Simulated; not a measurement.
# NbPO5 (P4/nmm):H_i (+1), local modes and isotope shifts

Aim: the vibrational modes that H_i brings to NbPO5 (P4/nmm) at charge +1. Model: a cell of 84 host atoms with 1 H put in, relaxed beforehand.

Main program and level: unnamed code; plane-wave PAW DFT, PBEsol; finite-displacement force constants among the atoms nearest to a defect, the others at rest.

### Step 1. The starting structure

The cell holds 85 atoms: 12 Nb, 12 P, 60 O and 1 H. Its edges and angles: a = 9.119 Å, b = 9.119 Å, c = 12.219 Å, α = 90.0°, β = 90.0°, γ = 90.0°. It derives from NbPO5 (space group P4/nmm). Nearest the centre at fractional (0.250, 0.250, 0.329): O41 at 0.90 Å, Nb3 at 1.10 Å, H85 at 1.60 Å, O11 at 2.27 Å, O19 at 2.27 Å, O9 at 2.28 Å, O17 at 2.29 Å, O13 at 3.13 Å. The cell carries charge +1.

The cell's shortest repeat is 9.1 Å.

### Step 2. Vibrational modes, charge +1

Forces under small displacements give the force constants. A mode that lives on the defect needs only the atoms around it, at up to six displacements each.

The 6 atoms nearest to the defect's light atom are displaced in turn, the others stay at rest.

Input file phon.qp1/input.yaml:

```yaml
crystal:
  lattice:
    - [6.44834444, 6.44834444, 0.0]
    - [-6.44834444, 6.44834444, 0.0]
    - [0.0, 0.0, 12.21911738]
  atoms:
    - { symbol: Nb, position: [0.249542352, 0.74831099041, 0.07224867142] }
    - { symbol: Nb, position: [0.7493189268, 0.2486338998, 0.07269307379] }
    - { symbol: Nb, position: [0.24872127245, 0.24569304685, 0.23953982495] }
[... 1 atom line left out ...]
    - { symbol: P, position: [-0.00201534405, -0.00402402279, 0.16630296842] }
    - { symbol: P, position: [0.5010871681, 0.49955551694, 0.1628657791] }
    - { symbol: P, position: [-0.00256810149, 0.49966087977, 0.16296269098] }
    - { symbol: P, position: [0.5006871753, -0.00381393327, 0.16581906143] }
    - { symbol: O, position: [0.40877342803, 0.39142979955, 0.23111358537] }
[... 1 atom line left out ...]
    - { symbol: O, position: [0.09145505866, 0.10192745818, 0.23835824825] }
[... 1 atom line left out ...]
    - { symbol: O, position: [0.25001893555, 0.25046590964, 0.07330555799] }
[... 3 atom lines left out ...]
    - { symbol: O, position: [0.10390781088, 0.40609163617, 0.23177624499] }
[... 1 atom line left out ...]
    - { symbol: O, position: [0.39233873981, 0.08693442954, 0.23715417193] }
[... 1 atom line left out ...]
    - { symbol: O, position: [0.10490923214, 0.90884632573, 0.09491326699] }
[... 1 atom line left out ...]
    - { symbol: O, position: [0.40923759546, 0.89375046968, 0.09367898352] }
    - { symbol: O, position: [0.90766227012, 0.39545473258, 0.09075140832] }
[... 1 atom line left out ...]
    - { symbol: O, position: [0.58903579385, 0.10377036098, 0.09566749248] }
    - { symbol: O, position: [0.39605811231, 0.59025850024, 0.09185380316] }
    - { symbol: O, position: [0.89581684219, 0.08960318307, 0.09570932255] }
[... 2 atom lines left out ...]
    - { symbol: Nb, position: [0.24982854509, 0.24701103282, 0.59663298311] }
[... 1 atom line left out ...]
    - { symbol: P, position: [-0.00054278487, -0.00273077368, 0.49835390467] }
    - { symbol: P, position: [0.4997272156, 0.49520514202, 0.50297513017] }
    - { symbol: P, position: [-0.00095162952, 0.4962176585, 0.50129067159] }
    - { symbol: P, position: [0.50017971359, -0.0039248619, 0.49875079987] }
    - { symbol: O, position: [0.41255435056, 0.38940617536, 0.57729504024] }
[... 1 atom line left out ...]
    - { symbol: O, position: [0.09160810736, 0.10511863704, 0.56706811717] }
[... 1 atom line left out ...]
    - { symbol: O, position: [0.25700876431, 0.2851834166, 0.39761984598] }
[... 3 atom lines left out ...]
    - { symbol: O, position: [0.10616744797, 0.40763553654, 0.57359507309] }
[... 1 atom line left out ...]
    - { symbol: O, position: [0.39105273627, 0.08767761505, 0.5667920854] }
[... 1 atom line left out ...]
    - { symbol: O, position: [0.10503634345, 0.90642630612, 0.42708834773] }
    - { symbol: O, position: [0.6048058932, 0.40611709329, 0.43081912575] }
    - { symbol: O, position: [0.41235836552, 0.88642729644, 0.42853778301] }
    - { symbol: O, position: [0.91039155416, 0.38999307044, 0.42980310649] }
    - { symbol: O, position: [0.08934975633, 0.59960971546, 0.42802330652] }
    - { symbol: O, position: [0.58890160826, 0.10056214604, 0.42577415897] }
    - { symbol: O, position: [0.38641435781, 0.57326490622, 0.42902954162] }
    - { symbol: O, position: [0.89449467242, 0.08584137668, 0.42585027402] }
[... 28 atom lines left out ...]
    - { symbol: H, position: [0.28169065208, 0.39111625934, 0.40356694863] }
  host:
    repeats: [1, 1, 3]
    atoms:
      - { symbol: Nb, position: [0.25, 0.75, 0.22141388] }
      - { symbol: Nb, position: [0.75, 0.25, 0.22141388] }
      # ... 26 more atoms of the perfect host
total_charge: 1
basis:
  ecutwfc: 420
  xc_grid: 2
hamiltonian:
  xc: pbesol
kpoints:
  mp_grid: { grid: [1, 1, 1] }
scf:
  occupations: { method: fermi_dirac, width: 0.01 }
  max_iter: 80
output: {}
checkpoint:
  read: "../qp1.relax_smeared.run"
  write: "../phon.qp1.run"
  compress: false
  write_wavefunctions: false
  write_every: 100000
phonons:
  supercell: [1, 1, 1]
  displaced_sites: [2, 8, 36, 40, 54, 84]
```

Started as:

```sh
$ dft run input.yaml --threads 4 --pin off --max-ram 7536MiB --backend cpu --events-out ev --progress --plain --runs-dir out
```

Numbers of over 12 decimals in the logs are rounded to 6 here.

Log:

```text
[... repeated set-up lines and file paths are left out, and long positions are rounded to six places ...]
Engine: dft, x86_64-unknown-linux-gnu
Pseudopotentials: kind: paw
Pseudopotential: Nb, paw, valence charge 13, recommended cutoff 420 eV (normal), Nb.paw
Pseudopotential: P, paw, valence charge 5, recommended cutoff 420 eV (normal), P.paw
Pseudopotential: O, paw, valence charge 6, recommended cutoff 420 eV (normal), O.paw
Pseudopotential: H, paw, valence charge 1, recommended cutoff 420 eV (normal), H.paw
Functional definition: PBEsol
  exchange = pbesol_x
  correlation = pbesol_c
Crystal: 85 atoms, lattice volume = 1016.170 Å³
Basis set: ecut = 420 eV, 19877 PW (Γ), exchange–correlation on 128×128×180 points (8 copies of the dense FFT grid, shifted against one another)
Bands: 373, of which v1, the nominal top of the filled ones, is band 288 counted from 1 (287 counted from 0)
Symmetry: 1 space group operations
k-points: 1
Non-local potential: Nb, projectors of the file, l = 0: 3, l = 1: 2, l = 2: 2, l = 3: 1
Non-local potential: P, projectors of the file, l = 0: 2, l = 1: 2, l = 2: 2
Non-local potential: O, projectors of the file, l = 0: 2, l = 1: 2, l = 2: 1
Non-local potential: H, projectors of the file, l = 0: 2, l = 1: 1
PAW form: soft (Blöchl's): semilocal exchange-correlation on the pseudo side does not see the compensation charge
PAW frozen core: Nb, regenerated for the run's functional, and the local potential with it (the file was generated under x = pbe(κ = 0.804, μ = 0.219515), c = pbe(β = 0.066725))
PAW frozen core: P, regenerated for the run's functional, and the local potential with it (the file was generated under x = pbe(κ = 0.804, μ = 0.219515), c = pbe(β = 0.066725))
PAW frozen core: O, regenerated for the run's functional, and the local potential with it (the file was generated under x = pbe(κ = 0.804, μ = 0.219515), c = pbe(β = 0.066725))
PAW one-centre angular grid: Nb, 590 points (default); XC on 64 Gauss nodes
PAW one-centre angular grid: P, 110 points (default); XC on 64 Gauss nodes
PAW one-centre angular grid: O, 110 points (default); XC on 64 Gauss nodes
PAW one-centre angular grid: H, 110 points (default); XC on 64 Gauss nodes
Initial density: read from a saved state, or passed on in memory by an earlier SCF of this step, an earlier step, the calling program or the single point that the run made first
Initial wavefunctions: those read from a saved state, or passed on in memory by an earlier step or the calling program
Functional: x = pbesol(κ = 0.804, μ = 0.123457), c = pbesol(β = 0.046)
iter 1 solved again at ethr=5.93e-12 eV; its pass at ethr=3.10e-3 eV (dr2=3.41e-8 eV) is discarded
SCF iter   1: F=—  HF=-96558.677069 eV  |F-HF|=—  |Δ(HF+E_count)|=         —  Δρ=1.84e-6  dr2=3.41e-8  ethr=5.93e-12  ⟨swp⟩=2.0  Hψ=1036  notcnv=0
preconditioner: auto → Resta (q_TF=auto, 2.482 Å⁻¹)  ε∞=4.5  [insulator: Δε(μ)=2.959 eV  Ē_g=13.564 eV  σ=0.010 eV  W_gap=1.00  n_scr=252 (ndim 8)  ℏωp=25.5 eV  f_vac=0.068  D(μ)=0.00/eV (n_scr^D=0)  ε∞_Penn≈4.5]
SCF iter   2: F=—  HF=-96558.677069 eV  |F-HF|=—  |Δ(HF+E_count)|=   7.97e-9  Δρ=1.14e-6  dr2=1.62e-8  ethr=5.92e-12  ⟨swp⟩=1.0  Hψ=373  notcnv=0
SCF iter   3: F=—  HF=-96558.677069 eV  |F-HF|=—  |Δ(HF+E_count)|=   9.98e-9  Δρ=1.23e-6  dr2=1.71e-8  ethr=2.82e-12  ⟨swp⟩=2.0  Hψ=562  notcnv=0
SCF iter   4: F=—  HF=-96558.677069 eV  |F-HF|=—  |Δ(HF+E_count)|=   2.04e-9  Δρ=2.05e-7  dr2=2.30e-10  ethr=2.82e-12  ⟨swp⟩=2.0  Hψ=562  notcnv=0
SCF iter   5: F=—  HF=-96558.677069 eV  |F-HF|=—  |Δ(HF+E_count)|=  2.04e-10  Δρ=1.10e-7  dr2=1.24e-10  ethr=1.00e-12  ⟨swp⟩=5.0  Hψ=1170  notcnv=0
SCF iter   6: F=-96558.677069 eV  HF=-96558.677069 eV  |F-HF|=2.91e-11  |Δ(HF+E_count)|=  2.91e-11  Δρ=4.07e-8  dr2=1.59e-11  ethr=1.00e-12  ⟨swp⟩=3.0  Hψ=1174  notcnv=0
SCF 1 converged in 6 iterations: F = -96558.677069 eV  dr2 = 1.59e-11
[...]
SCF 8 converged in 10 iterations: F = -96558.677017 eV  dr2 = 5.69e-12
[...]
SCF 9 converged in 7 iterations: F = -96558.677025 eV  dr2 = 1.64e-12
[...]
SCF 10 converged in 11 iterations: F = -96558.676974 eV  dr2 = 4.79e-12
[...]
SCF 11 converged in 7 iterations: F = -96558.676963 eV  dr2 = 3.79e-12
[...]
SCF 12 converged in 11 iterations: F = -96558.677014 eV  dr2 = 3.92e-12
[...]
SCF 13 converged in 7 iterations: F = -96558.677013 eV  dr2 = 2.00e-12
[...]
SCF 14 converged in 11 iterations: F = -96558.677033 eV  dr2 = 2.09e-12
[...]
SCF 33 converged in 7 iterations: F = -96558.677049 eV  dr2 = 1.51e-12
[...]
SCF 34 converged in 11 iterations: F = -96558.676947 eV  dr2 = 2.91e-12
[...]
SCF 35 converged in 7 iterations: F = -96558.676960 eV  dr2 = 3.80e-12
[...]
SCF 36 converged in 11 iterations: F = -96558.677008 eV  dr2 = 3.18e-12
[...]
SCF 37 converged in 7 iterations: F = -96558.677014 eV  dr2 = 2.86e-12
SCF converged after 6 iterations
Free energy (F): -96558.677069 eV
Harris-Foulkes:  -96558.677069 eV  (|F-HF|=2.91e-11)
Internal energy: -96558.677069 eV  (E = F + TS)
E sigma→0 (E₀):  -96558.677069 eV
Fermi energy:    7.089824 eV
--- Per-component energies (eV) ---
  E_band       = -3644.269989
  E_kinetic    = 16216.195291
  E_local      = -38612.168488  (includes V_loc(G=0)·N_el)
  E_nonlocal   = 4662.952816
  E_hartree    = 13260.586480
  E_xc         = -7200.291972
  E_vxc        = -8889.154888  (∫ρ·V_xc dr)
  E_paw        = -52006.646789  (= ΣΔE_a)
  E_vpaw       = -3543.414959  (= ΣTr[D̂ρ^β])
  E_aug_tail   = 0.147440  (compensation charges beyond the density's cutoff)
  E_ewald      = -32884.386781
  E_core_change = 4.934934  (= ΣΔE_core)
  E_smearing   = -0.000000  (= −TS)
  E_closure    = 0.000000  (closes the sum)
  E_deformation_potential = 14.302971  (in the stress; not in F)
  Σ components = -96558.677069   (vs F -96558.677069, Δ=0.00e0)
--- Forces (eV/Å), atoms counted from 1 ---
  atom   1  Nb     0.00057885    -0.00061647     0.00013305
  atom   2  Nb    -0.00047430     0.00033804    -0.00031409
  atom   3  Nb     0.00212488     0.00261342     0.00177467
  [... 5 atoms left out ...]
  atom   9  O      0.00160911    -0.00051584    -0.00045842
  [... 1 atom left out ...]
  atom  11  O     -0.00010177    -0.00102209    -0.00201903
  [... 1 atom left out ...]
  atom  13  O     -0.00106767    -0.00056238     0.00067015
  [... 3 atoms left out ...]
  atom  17  O     -0.00060774     0.00060044     0.00008141
  [... 1 atom left out ...]
  atom  19  O     -0.00131595    -0.00044846     0.00046914
  [... 11 atoms left out ...]
  atom  31  Nb     0.00381870    -0.00462859    -0.00085798
  [... 9 atoms left out ...]
  atom  41  O     -0.00162667     0.00239201     0.00006695
  [... 13 atoms left out ...]
  atom  55  O     -0.00331141    -0.00264370    -0.00048010
  [... 29 atoms left out ...]
  atom  85  H      0.00013718     0.00052270    -0.00135487
  max |Σ_I F_I| component: 2.57e-6 eV/Å
--- Band table (eV) ---
  k-point 0: bands = ["-49.5640", "-49.3053", "-49.1208", "-48.9383", [... 365 left out ...] "15.7484", "15.7534", "15.7613", "15.7897"]
--- Phonons: 36 displaced members + reference (amplitude 0.0025 Å, Σ member SCF iterations 320) ---
  symmetry images taken by strict's conditions (phonons.symmetry_images: auto; settled by no image being taken that strict refuses)
  force constants formed among 6 of 85 sites (Nb 2, O 8, O 36, O 40, O 54, H 84); the other 79 at rest. The modes move the named sites alone.
  the frequencies, the zero-point energy and the sums are of the block with the acoustic sum rule laid on its rows. Row sums over every site: 4.3e-4 eV/Å² at the most
  transpose residual: 4.6e-4 eV/Å²
  largest component of a force at the reference: 3.3e-3 eV/Å on a named site, 5.4e-3 eV/Å on a site at rest
  frequencies among the named sites at Γ of the cell (cm⁻¹): 214.64 223.41 255.66 268.49 283.60 295.50 331.15 343.58 375.46 397.20 410.33 575.11 597.89 839.20 911.70 939.18 1028.90 3313.96
  unstable modes among the named sites: 0
  frequencies as built, with no sum rule (cm⁻¹): 214.65 223.40 255.66 268.49 283.60 295.50 331.15 343.58 375.47 397.21 410.33 575.11 597.88 839.20 911.70 939.18 1028.90 3313.96
  zero-point energy: 0.719416 eV/cell   skipped modes (ω ≤ 0): 0
  not written: the harmonic force-constant file, the file of eigenvectors (these modes' are written with the force constants), the density of states and the dispersion, which are of every site
```

Run time: 2.9 min. Hardware: 4 threads of Intel Xeon 6975P-C (Granite Rapids), shared host; peak memory 1.5 GiB; 11 min of CPU time.

Reading the cycles: dr2 is the Hartree energy of the density residual (eV), the measure of convergence; HF is the Harris–Foulkes estimate of the energy, which meets the free energy F at convergence.

Frequencies (cm⁻¹): 215, 223, 256, 268, 284, 296, 331, 344, 375, 397, 410, 575, 598, 839, 912, 939, 1029, 3314.

The highest modes, neighbours within 0.3 cm⁻¹ together, with the atoms that hold the largest share of the mass-weighted motion:

```tsv
mode (cm⁻¹)	modes	mostly on	share
3314	1	H85	0.94
1029	1	H85	0.95
939	1	2 O atoms	0.98
912	1	O9	0.98
839	1	2 O atoms	0.99
598	1	H85	0.79
575	1	O41	0.76
410	1	3 O atoms	0.97
397	1	4 O atoms	0.90
375	1	3 O atoms	0.95
344	1	3 O atoms	0.88
331	1	4 O atoms	0.89
```

Displacements in the mode at 3314 cm⁻¹, the longest set to 1:

```tsv
atom	x	y	z
H85	-0.53	0.84	0.09
O41	0.03	-0.05	0.00
```

The same force constants with one atom's mass changed (harmonic; one of equivalent atoms and modes; a selection: the three modes with most weight on each atom were tried, and rows pass where the shift fits the atom's share). 0.113 u is the muon, whose zero-point motion makes the harmonic value poor.

```tsv
atom	mass (u)	new mass (u)	mode (cm⁻¹)	with the new mass (cm⁻¹)	old over new
H85	1.008	0.113	3314	9620	0.344
H85	1.008	0.113	1029	3027	0.340
H85	1.008	2.014	3314	2413	1.373
H85	1.008	2.014	1029	737	1.396
H85	1.008	2.014	598	462	1.293
H85	1.008	3.016	3314	2027	1.635
H85	1.008	3.016	1029	629	1.637
O55	15.999	17.999	839	808	1.038
O41	15.999	17.999	575	549	1.047
O55	15.999	17.999	376	363	1.034
O55	15.999	17.999	268	260	1.033
O41	15.999	17.999	256	245	1.045
O41	15.999	17.999	223	212	1.053
```

### Step 3. Outcome

| Quantity | Value |
| --- | --- |
| atoms displaced | 6 |
| highest modes | 3314, 1029, 939, 912 cm⁻¹ |
| highest mode lies on | H85, share 0.94 |

The highest mode among the displaced atoms lies at 3314 cm⁻¹, with a share of 0.94 on H85. More than 3 % above the host's highest zone-centre mode (1203 cm⁻¹, from a linear-response run of the host's unit cell, which may be at another functional or a lower cutoff, so it is good to some per cent) lie 3314 cm⁻¹ (H85). A mode above the host's spectrum can't spread into the crystal, and holding atoms can only lower the highest mode, so that one is local unless the host has higher modes off the zone centre. In the relaxed cell the nearest neighbours of H85 are O41 at 0.99 Å, O55 at 1.94 Å and O9 at 2.40 Å. Deuterium moves the 3314 cm⁻¹ mode to 2413 cm⁻¹, a ratio of 1.373 against √2 = 1.414 for a hydrogen on a fixed wall. These values are harmonic: anharmonicity lowers a free stretch of hydrogen by some per cent, and for hydrogen in a short hydrogen bond or a bridge it is much larger. Limits: harmonic modes at zero temperature, the far atoms held, one cell of 85 atoms sampled at the zone centre, and PBEsol's own bond lengths, which move frequencies by a few per cent.

[Logs are printed without paths, hosts, clocks, repeated set-up lines and the standing remarks that a program may print on its own settings, such as how far it seeks lower states.]

[Hosts, paths, dates, database ids (printed as entryN), source tags and the programs' standing remarks are cut or masked in the printed files.]

[For some hosts the program warned that the k-mesh of the response run may be too coarse for force constants and the static dielectric constant; such warnings are not shown here.]
